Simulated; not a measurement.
**GaN (F-43m): N_i (6-fold void), q = 0**

Aim: the structure, spin and electronic states of N_i (6-fold void) in GaN (F-43m) with charge 0. The model is a cell of 54 host atoms with 1 N put in.

Calculated with an electronic-structure code; plane-wave PAW DFT, r2SCAN and HSE06; relaxation and single points of a defect supercell.

## (1) The starting structure

The cell holds 55 atoms: 27 Ga and 28 N. Its edges and angles: a = 9.542 Å, b = 9.542 Å, c = 9.542 Å, α = 60.0°, β = 60.0°, γ = 60.0°. It derives from GaN (space group F-43m). Nearest the centre at fractional (0.208, 0.875, 0.708): N55 at 0.00 Å, Ga35 at 1.86 Å, N6 at 1.86 Å, Ga5 at 1.86 Å, Ga23 at 1.86 Å, N18 at 1.86 Å, N36 at 1.86 Å, N34 at 2.92 Å.

Coordinates:

```xyz
55
Lattice="0.0000 6.7473 6.7473 6.7473 0.0000 6.7473 6.7473 6.7473 0.0000" Properties=species:S:1:pos:R:3 pbc="T T T"
Ga    0.0000    0.0000    0.0000
N     1.1245    1.1245    1.1245
Ga    2.2491    2.2491    0.0000
N     3.3736    3.3736    1.1245
Ga    4.4982    4.4982    0.0000
N     5.6227    5.6227    1.1245
Ga    2.2491    0.0000    2.2491
N     3.3736    1.1245    3.3736
Ga    4.4981    2.2491    2.2491
N     5.6228    3.3736    3.3736
Ga    6.7473    4.4982    2.2491
N     7.8719    5.6227    3.3736
Ga    4.4982    0.0000    4.4982
N     5.6227    1.1245    5.6227
Ga    6.7473    2.2491    4.4982
N     7.8719    3.3736    5.6227
Ga    8.9964    4.4982    4.4982
N    10.1209    5.6227    5.6227
Ga    0.0000    2.2491    2.2491
N     1.1245    3.3736    3.3736
Ga    2.2491    4.4981    2.2491
N     3.3736    5.6228    3.3736
Ga    4.4982    6.7473    2.2491
N     5.6227    7.8719    3.3736
Ga    2.2491    2.2491    4.4981
N     3.3736    3.3736    5.6228
Ga    4.4981    4.4981    4.4981
N     5.6228    5.6228    5.6228
Ga    6.7473    6.7473    4.4981
N     7.8719    7.8719    5.6228
Ga    4.4982    2.2491    6.7473
N     5.6227    3.3736    7.8719
Ga    6.7473    4.4981    6.7473
N     7.8719    5.6228    7.8719
Ga    8.9964    6.7473    6.7473
N    10.1209    7.8719    7.8719
Ga    0.0000    4.4982    4.4982
N     1.1245    5.6227    5.6227
Ga    2.2491    6.7473    4.4982
N     3.3736    7.8719    5.6227
Ga    4.4982    8.9964    4.4982
N     5.6227   10.1209    5.6227
Ga    2.2491    4.4982    6.7473
N     3.3736    5.6227    7.8719
Ga    4.4981    6.7473    6.7473
N     5.6228    7.8719    7.8719
Ga    6.7473    8.9964    6.7473
N     7.8719   10.1209    7.8719
Ga    4.4982    4.4982    8.9964
N     5.6227    5.6227   10.1209
Ga    6.7473    6.7473    8.9964
N     7.8719    7.8719   10.1209
Ga    8.9964    8.9964    8.9964
N    10.1209   10.1209   10.1209
N    10.6832    6.1850    7.3095
```

Known beforehand: the electronic dielectric constant, 6.00, and the static one, 10.56, computed on the host (DFPT, PBEsol).

The cell's shortest repeat is 9.5 Å.

The run is spin-polarised, with the moment locked to 1 μB.

## (2) Geometry, r2SCAN

Each atom starts 0.05 Å or so off its site in a random direction: a symmetric start keeps its symmetry, and would miss off-centre moves and Jahn–Teller distortions. Forces are taken on a 2×2×2 shifted mesh. The electron count is odd, so at least one spin is unpaired; this run locks the moment at 1 μB.

Contents of q0_M1.relax/input.yaml:

```yaml
crystal:
  lattice:
    - [0.0, 2.24909695, 2.24909695]
    - [2.24909695, 0.0, 2.24909695]
    - [2.24909695, 2.24909695, 0.0]
  atoms:
    - { symbol: Ga, position: [0.0, 0.0, 0.0] }
    - { symbol: "N", position: [0.25, 0.25, 0.25] }
  supercell: [3, 3, 3]
  defects:
    - { interstitial: { symbol: "N", position: [0.208333, 0.875, 0.708333] } }
basis:
  ecutwfc: 500
  xc_grid: 2
hamiltonian:
  xc: r2scan
  pseudopotentials: { kind: paw, paw: { folder: soft_1 } }
kpoints:
  mp_grid: { grid: [2, 2, 2], shift: [0.5, 0.5, 0.5] }
magnetization:
  spin_polarized: true
  initial_magnetization: 1
  spin_locking: { lock_magnetization: hard }
scf:
  occupations: { method: fixed }
  max_iter: 80
output:
  forces: true
  charged_corrections:
    epsilon: 6.0
    static_epsilon: 10.56
    defect_position: [0.208333, 0.875, 0.708333]
relax:
  f_tol: 0.02
  max_steps: 60
  random_displacement: { amplitude: 0.05, seed: 5467 }
checkpoint:
  write: "../q0_M1.relax.run"
  compress: false
  write_wavefunctions: true
  write_every: 100000
```

On the command line:

```
$ dft run input.yaml --threads 32 --pin off --max-ram 84787MiB --backend cuda --events-out ev --progress --plain --runs-dir out --max-vram 78GiB
```

Numbers of over 12 decimals in the logs are rounded to 6 here.

The log of the run:

```text
[... repeated set-up lines and file paths are left out, and long positions are rounded to six places ...]
Warning: This run holds its total moment fixed (magnetization.spin_locking.lock_magnetization: hard) and mixes its density by anderson or broyden (scf.mixing.algorithm, typed or taken by auto). [...]
Engine: dft, aarch64-unknown-linux-gnu
Pseudopotentials: kind: paw
Pseudopotential: Ga, paw, valence charge 13, recommended cutoff 500 eV (meta_gga), soft_1/Ga.paw
Pseudopotential: N, paw, valence charge 5, recommended cutoff 500 eV (meta_gga), soft_1/N.paw
Functional definition: r2SCAN
  parameter k0 = 0.174
  parameter k1 = 0.065
  parameter a1 = 4.9479
  exchange = r2scan_x(k0 = k0, k1 = k1, a1 = a1)
  correlation = r2scan_c
[...]
Crystal: 55 atoms, lattice volume = 614.353 Å³
Basis set: ecut = 500 eV, 15593 PW (Γ), exchange–correlation on 144×144×144 points (8 copies of the dense FFT grid, shifted against one another)
Bands: 301, of which v1, the nominal top of the filled ones, is band 246 counted from 1 (245 counted from 0)
Symmetry: 1 space group operations
k-points: 4 of 8 (time reversal used)
Non-local potential: Ga, projectors of the file, l = 0: 2, l = 1: 2, l = 2: 3, l = 3: 1
Non-local potential: N, projectors of the file, l = 0: 2, l = 1: 2, l = 2: 1
PAW form: soft (Blöchl's): semilocal exchange-correlation on the pseudo side does not see the compensation charge
PAW frozen core: Ga, regenerated for the run's functional (the file was generated under x = pbe(κ = 0.804, μ = 0.219515), c = pbe(β = 0.066725))
PAW frozen core: N, regenerated for the run's functional (the file was generated under x = pbe(κ = 0.804, μ = 0.219515), c = pbe(β = 0.066725))
PAW one-centre angular grid: Ga, 590 points (default); XC on 160 Gauss nodes
PAW one-centre angular grid: N, 302 points (default); XC on 160 Gauss nodes
Initial density: superposition of atomic densities (chi_scale 0.1, normalization cell, long waves kept (reshape's long-wave potential 0.21 eV rms))
Starting moments: Σ|m| = 1 μB on 55 of 55 sites
Initial wavefunctions: pseudopotential atomic-orbital guess
[...]
Functional: x = r2scan, c = r2scan; τ floored in thin density (d = 2e-4 eV/Å³)
SCF iter   1: F=—  HF=-113147.853698 eV  |Δ(HF+E_count)|=         —  Δρ=5.98e-2 (↑5.75e-2 ↓5.98e-2)  dr2=6.81e1  dr2_τ=1.95e0  dr2_m=1.48e-1  M=1.000 μB ∫|m|=1.009 μB  Hψ=6353
preconditioner: auto → Resta (q_TF=auto, 2.628 Å⁻¹)  ε∞=4.5  [insulator: Δε(μ)=0.229 eV  Ē_g=17.821 eV  n_scr=168 (ndim 8)  ℏωp=33.2 eV  f_vac=0.000  ε∞_Penn≈4.5]
spin=Collinear: Resta preconditioning applied to the charge; magnetization (m = ρ↑ − ρ↓) channel mixes plain (no charge-response kernel on spin).
SCF iter   2: F=—  HF=-113136.998325 eV  |Δ(HF+E_count)|=    1.09e1  Δρ=3.81e-2 (↑3.81e-2 ↓3.70e-2)  dr2=2.43e1  dr2_τ=1.09e-1  dr2_m=3.39e-2  M=1.000 μB ∫|m|=1.139 μB  Hψ=4578  κ⁻¹=1.0e0(r=1)
[...]
SCF iter  12: F=-113135.029990 eV  HF=-113135.029984 eV  |Δ(HF+E_count)|=   2.99e-5  Δρ=1.90e-5 (↑1.88e-5 ↓1.90e-5)  dr2=3.59e-6  dr2_τ=3.21e-8  dr2_m=1.21e-8  M=1.000 μB ∫|m|=1.152 μB  Hψ=6368
SCF 1 converged in 12 iterations: F = -113135.029990 eV  dr2 = 3.59e-6
  greatest PAW one-centre occupation: 0.995 electrons in one spin orbital (limit 2), on the Ga atom at site 34 (counted from 0), in its partial waves of l = 2
relax step   1: F+E_penalty+E_count = -113135.02998996 eV  Δ(F+E_penalty+E_count) = +0.000e0 eV  max|allowed force component| = 5.207e0 eV/Å  Δτ_max = 0.0000 Å  (12 SCF iters, dr2 threshold 1.00e-5 eV, accepted)
[... the SCF cycles and remarks between the steps are left out from here to the last step ...]
relax step   2: F+E_penalty+E_count = -113137.84049247 eV  Δ(F+E_penalty+E_count) = -2.811e0 eV  max|allowed force component| = 2.704e0 eV/Å  Δτ_max = 0.1299 Å  (8 SCF iters, dr2 threshold 1.00e-4 eV, accepted)
relax step   5: F+E_penalty+E_count = -113140.74163903 eV  Δ(F+E_penalty+E_count) = -6.826e-1 eV  max|allowed force component| = 1.422e0 eV/Å  Δτ_max = 0.2000 Å  (8 SCF iters, dr2 threshold 1.00e-4 eV, accepted)
relax step   8: F+E_penalty+E_count = -113141.64334450 eV  Δ(F+E_penalty+E_count) = -8.282e-2 eV  max|allowed force component| = 3.361e-1 eV/Å  Δτ_max = 0.2000 Å  (9 SCF iters, dr2 threshold 1.16e-5 eV, accepted)
relax step  11: F+E_penalty+E_count = -113141.69719321 eV  Δ(F+E_penalty+E_count) = -3.717e-2 eV  max|allowed force component| = 1.700e-1 eV/Å  Δτ_max = 0.0972 Å  (7 SCF iters, dr2 threshold 1.00e-4 eV, accepted)
[...]
SCF 13 converged in 8 iterations: F = -113141.700859 eV  dr2 = 7.57e-7
[...]
relax step  14: F+E_penalty+E_count = -113141.70287660 eV  Δ(F+E_penalty+E_count) = -1.665e-3 eV  max|allowed force component| = 2.057e-2 eV/Å  Δτ_max = 0.0184 Å  (10 SCF iters, accepted)
[...]
SCF 16 converged in 9 iterations: F = -113141.703033 eV  dr2 = 3.12e-8
[...]
NSCF: frozen V_eff on 4 k-points
the band table was solved once a step of the walk had ended and its energy, with any forces and stress, was formed, with the checks that follow a solve (10536 applications of the Hamiltonian). They found nothing against the state; [...]
[...]
iter 1 solved again at ethr=6.51e-12 eV; its pass at ethr=3.10e-3 eV (dr2=3.19e-8 eV) is discarded
SCF iter   1: F=—  HF=-113141.703033 eV  |Δ(HF+E_count)|=         —  Δρ=1.61e-6 (↑1.61e-6 ↓1.59e-6)  dr2=3.12e-8  dr2_τ=2.72e-10  dr2_m=1.51e-10  M=1.000 μB ∫|m|=1.146 μB  Hψ=8676
[...]
SCF iter   2: F=-113141.703033 eV  HF=-113141.703033 eV  |Δ(HF+E_count)|=   4.58e-8  Δρ=1.27e-6 (↑1.27e-6 ↓1.25e-6)  dr2=2.04e-8  dr2_τ=1.47e-10  dr2_m=4.53e-12  M=1.000 μB ∫|m|=1.146 μB  Hψ=5234
SCF 17 converged in 2 iterations: F = -113141.703033 eV  dr2 = 2.04e-8
[...]
NSCF: frozen V_eff on 4 k-points
the band table was solved once a step of the walk had ended and its energy, with any forces and stress, was formed, with the checks that follow a solve (7744 applications of the Hamiltonian). They found nothing against the state; [...]
SCF converged after 2 iterations
Stability not checked: this state was not tested for a lower state beside it, because the mixer in use, unlike msr1, does not test its closes by its own steps (another_mixer; see scf.mixing.algorithm and scf.lower_state_search)
Magnetization: 1.0000 μB (246.0000 up, 245.0000 down)
Absolute magnetization: 1.1501 μB (∫|ρ↑−ρ↓|, with the PAW one-centre terms)
Spin contamination: 0.0063 ħ² per cell (⟨S²⟩ above its minimum at these occupations)
Per-site moments (μB) at R_I (Å): [(-0.000138279, 0.800586), (9.242250393832116e-5, 0.800285), (-3.7161105677229356e-5, 0.800285), [... 6 left out ...]
Free energy (F): -113141.703033 eV
Harris-Foulkes:  -113141.703033 eV  (|F-HF|=4.67e-8)
Internal energy: -113141.703033 eV  (E = F + TS)
E sigma→0 (E₀):  -113141.703033 eV
Fermi energy:    11.204545 (↑ 10.991755, ↓ 11.204545) eV
--- Per-component energies (eV) ---
  E_band       = -344.145864
  E_kinetic    = 6641.776523
  E_local      = -38212.899239  (includes V_loc(G=0)·N_el)
  E_nonlocal   = -1394.493533
  E_hartree    = 24255.144669
  E_xc         = -3192.005430
  E_vxc        = -3871.137651  (∫ρ·V_xc dr)
  E_paw        = -57949.202756  (= ΣΔE_a)
  E_vpaw       = -12229.088756  (= ΣTr[D̂ρ^β])
  E_aug_tail   = 0.000535  (compensation charges beyond the density's cutoff)
  E_vtau       = 211.407671  (kinetic-family band-sum trace: ∫τ·v_τ [+ j·A + Jᵃ·Aᵃ] dr)
  E_ewald      = -43271.563223
  E_core_change = -18.460579  (= ΣΔE_core)
  E_smearing   = -0.000000  (= −TS)
  E_closure    = 0.000000  (closes the sum)
  Σ components = -113141.703033   (vs F -113141.703033, Δ=0.00e0)
--- Forces (eV/Å), atoms counted from 1 ---
  atom   1  Ga     0.00117004     0.00039380     0.00001027
  atom   2  N     -0.00011840     0.00047790    -0.00009630
  [... 2 atoms left out ...]
  atom   5  Ga    -0.00027230     0.00064329     0.00166945
  atom   6  N      0.00155932     0.00276853     0.00094892
  [... 49 more lines of this table ...]
  max |Σ_I F_I| component: 4.59e-3 eV/Å
--- Band table (eV; the first three rows and the last of 8) ---
  k-point 0 ↑: bands = ["-10.3539", "-7.1603", "-6.7168", "-6.5453", "-6.5345", "-6.4624", "-6.4160", "-6.4128", "-6.3848", "-6.3814", [... rest cut ...]
  k-point 1 ↑: bands = ["-10.3534", "-6.9956", "-6.8265", "-6.6799", "-6.6165", "-6.5493", "-6.4157", "-6.3682", "-6.3439", "-6.3004", [... rest cut ...]
--- Relaxed structure (16 steps of the walk, 14 accepted, 0 SCFs on fresh bases) ---
  F+E_penalty+E_count = -113141.70303318 eV   max|allowed force component| = 5.722e-3 eV/Å
  atoms:
    - { symbol: Ga, position: [0.003574, 0.002055, -0.002763] }
    - { symbol: N, position: [0.086304, 0.085731, 0.081404] }
    [... 2 atoms left out ...]
    - { symbol: Ga, position: [0.004482, 0.023518, 0.656816] }
    - { symbol: N, position: [0.088499, 0.093576, 0.748416] }
  [... 49 more lines of this table ...]
```

Run time: 28 s. Hardware: 1 × NVIDIA GB200 with 32 threads of Arm Neoverse V2, shared host; peak memory 3.5 GiB.

The steps of the relaxation:

```csv
step,energy less that of the first step (eV),largest force component (eV/Å)
1,0.0000,5.2068
2,-2.8105,2.7041
3,-4.2516,2.4966
4,-5.0290,1.4494
5,-5.7116,1.4217
6,-6.1652,1.4408
7,-6.5305,0.3940
8,-6.6134,0.3361
9,-6.6293,0.4171
10,-6.6300,0.4225
11,-6.6672,0.1700
12,-6.6712,0.0835
13,-6.6709,0.0981
14,-6.6729,0.0206
15,-6.6725,0.0584
16,-6.6730,0.0057
```

Relaxation steps 13, 15 were tried and not accepted.

The atoms that moved most (Å, from the sites as typed, ahead of the random displacement, the mean shift of all atoms taken out):

```csv
atom,dx,dy,dz,length
N55,-0.281,-0.281,-1.136,1.204
N18,-0.057,-0.055,-0.726,0.730
Ga17,-0.163,-0.163,-0.144,0.272
Ga35,-0.032,0.088,0.187,0.209
Ga5,0.088,-0.032,0.186,0.208
Ga13,0.103,0.103,-0.124,0.191
N36,0.029,0.054,0.102,0.119
N6,0.054,0.028,0.101,0.118
```

The largest force component ends at 0.0057 eV/Å, within the tolerance of 0.02 eV/Å. The energy fell by 6.67 eV, counted from the randomly displaced start.

Neighbours of N55 at the end:

```csv
atom,distance (Å)
N18,1.363
Ga5,1.874
Ga35,1.874
Ga13,2.242
N6,2.719
N36,2.719
N14,2.866
Ga17,2.869
```

Among the atoms that came to bonding distance: N18–N55 1.36 Å (from 1.86).

## (3) Levels and charges at this geometry

This run also reports how far each state near the gap is spread, and the spin density at the nuclei.

Contents of q0_M1.semi/input.yaml:

```yaml
crystal:
  checkpoint: "../q0_M1.relax.run"
  host: checkpoint
basis:
  ecutwfc: 500
  xc_grid: 2
hamiltonian:
  xc: r2scan
  pseudopotentials: { kind: paw, paw: { folder: soft_1 } }
kpoints:
  mp_grid: { grid: [2, 2, 2], shift: [0.5, 0.5, 0.5] }
magnetization:
  spin_polarized: true
  initial_magnetization: 1
  spin_locking: { lock_magnetization: hard }
scf:
  occupations: { method: fixed }
  max_iter: 80
output:
  forces: true
  charged_corrections:
    epsilon: 6.0
    static_epsilon: 10.56
    defect_position: [0.208333, 0.875, 0.708333]
  eigenvalues: true
  eigenstates: { localisation: true }
  efg: {}
checkpoint:
  read: "../q0_M1.relax.run"
  write: "../q0_M1.semi.run"
  compress: false
  write_wavefunctions: false
  write_every: 100000
```

The log of the run:

```text
[...]
crystal.checkpoint: the structure is that of <dir>, a `relax` run, at its step 16: its result, under r2scan at a charge of 0 e; 55 atoms read, 0 with a starting moment; crystal.structure_sha256 for this input is
[...]
device memory: the entry about to start is reckoned to put 18.5 GiB on a device that reports 162.0 GiB free (of which the cap on the GPU budget leaves the run 78.0 GiB)
GPU FFT provider: cuFFT
GPU libraries: cuBLAS 13.8.1, cuFFT 12.4.0, cuSOLVER 12.3.2
GPU matrix products: emulated (plane waves: as basis.precision tells), large ones in fixed point in workspaces of 1.00 GiB
Crystal: 55 atoms, lattice volume = 614.353 Å³
Basis set: ecut = 500 eV, 15593 PW (Γ), exchange–correlation on 144×144×144 points (8 copies of the dense FFT grid, shifted against one another)
Bands: 301, of which v1, the nominal top of the filled ones, is band 246 counted from 1 (245 counted from 0)
Symmetry: 1 space group operations
[...]
k-points: 4 of 8 (time reversal used)
[...]
Stability of the state it starts from, as read at its close in the collinear treatment: not read, because the mixer in use, unlike msr1, does not test its closes by its own steps (another_mixer); its run was given moments
Starting moments: Σ|m| = 1 μB on 55 of 55 sites; this step starts from the density that it was given
[...]
GPU buffer pool allocated for 373248 grid points (all kernels)
GPU transforms: local potential and band sums: pruned to the plane-wave sphere, on 72×72×72
[...]
SCF iter   1: F=—  HF=-113141.703033 eV  |Δ(HF+E_count)|=         —  Δρ=1.27e-6 (↑1.27e-6 ↓1.25e-6)  dr2=2.04e-8  dr2_τ=1.47e-10  dr2_m=4.48e-12  M=1.000 μB ∫|m|=1.146 μB  Hψ=5950
[...]
SCF iter   2: F=-113141.703033 eV  HF=-113141.703033 eV  |Δ(HF+E_count)|=   2.43e-8  Δρ=1.00e-6 (↑1.00e-6 ↓1.00e-6)  dr2=1.35e-8  dr2_τ=8.77e-11  dr2_m=6.48e-13  M=1.000 μB ∫|m|=1.146 μB  Hψ=4404
SCF 1 converged in 2 iterations: F = -113141.703033 eV  dr2 = 1.35e-8
[...]
this state was not tested for a lower state beside it, because the mixer in use, unlike msr1, does not test its closes by its own steps (another_mixer; see scf.mixing.algorithm and scf.lower_state_search)
SCF converged after 2 iterations
Magnetization: 1.0000 μB (246.0000 up, 245.0000 down)
Absolute magnetization: 1.1501 μB (∫|ρ↑−ρ↓|, with the PAW one-centre terms)
[...]
Per-site moments (μB) at R_I (Å): [(-0.000138279, 0.800586), (9.242020153079635e-5, 0.800285), (-3.7160031258007186e-5, 0.800285), [... 6 left out ...]
Free energy (F): -113141.703033 eV
[...]
Internal energy: -113141.703033 eV  (E = F + TS)
E sigma→0 (E₀):  -113141.703033 eV
Fermi energy:    11.204545 (↑ 10.991755, ↓ 11.204545) eV
[...]
--- Forces (eV/Å), atoms counted from 1 ---
  atom   1  Ga     0.00118767     0.00040191     0.00002074
  atom   2  N     -0.00011821     0.00047764    -0.00009629
  [... 2 atoms left out ...]
  atom   5  Ga    -0.00026698     0.00065110     0.00164441
  atom   6  N      0.00155907     0.00276841     0.00094787
  [... 49 more lines of this table ...]
  max |Σ_I F_I| component: 4.55e-3 eV/Å
--- PAW observables at the nuclei: V_zz in 10²¹ V/m², potentials from the cell's mean, atoms counted from 1 ---
  atom   1  Ga V_zz =    -1.078057   η = 0.3234   by run symmetry: allowed
            electrostatic potential = -4135.378118 V   contact ρ = 191344.978465 e/Å³   contact ρ_s (e/Å³): all electrons -0.024468, valence -0.023907
  [...]
--- Band table (eV; the first three rows and the last of 8) ---
[...]
```

Elapsed: 5.4 s, on 1 × NVIDIA GB200 with 32 threads; peak memory 2.8 GiB.

From eigenstates.tsv, first k-point; energies on the run's zero. The participation number counts the atoms that a state is spread over, of 55; bands count from 0.

```csv
spin,band,energy (eV),occupation,participation,largest share on,share
down,239,8.846,1.00,32.2,N6,0.06
down,240,8.983,1.00,35.5,N20,0.05
down,241,9.007,1.00,35.3,N12,0.04
down,242,9.439,1.00,34.1,N26,0.04
down,243,9.454,1.00,34.6,N14,0.04
down,244,10.943,1.00,4.0,N55,0.44
down,245,12.135,0.00,3.2,N18,0.52
down,246,12.426,0.00,53.0,N10,0.02
down,247,13.937,0.00,40.6,Ga17,0.08
down,248,14.102,0.00,51.5,Ga13,0.03
down,249,14.219,0.00,47.1,Ga47,0.04
up,240,8.950,1.00,34.8,N20,0.05
up,241,8.993,1.00,35.4,N20,0.04
up,242,9.423,1.00,33.7,N44,0.04
up,243,9.430,1.00,33.8,N26,0.04
up,244,10.244,1.00,4.8,N18,0.37
up,245,10.734,1.00,3.9,N55,0.45
up,246,12.416,0.00,53.1,N16,0.02
up,247,13.927,0.00,40.6,Ga17,0.08
up,248,14.092,0.00,51.4,Ga13,0.03
up,249,14.205,0.00,46.9,Ga47,0.04
up,250,14.290,0.00,48.8,N48,0.03
```

Under r2SCAN at the first k-point of a 2×2×2 shifted mesh, the highest filled state is spin down, spread over 4 of 55 atoms, and the lowest empty one, 1.19 eV above it, is spin down, spread over 3 of 55 atoms.

The largest moments in the atoms' spheres: N18 0.34, N55 0.09, N36 0.02, N6 0.02, N54 0.02, N12 0.02 μB.

[end of part 1 of 2]

[Logs are printed without paths, hosts, clocks, repeated set-up lines and the standing remarks that a program may print on its own settings, such as how far it seeks lower states.]

[Hosts, paths, dates, database ids (printed as entryN), source tags and the programs' standing remarks are cut or masked in the printed files.]

[A defect's name tells the site on which it was built; relaxed atoms can leave that site.]

[For some hosts the program warned that the k-mesh of the response run may be too coarse for force constants and the static dielectric constant; such warnings are not shown here.]
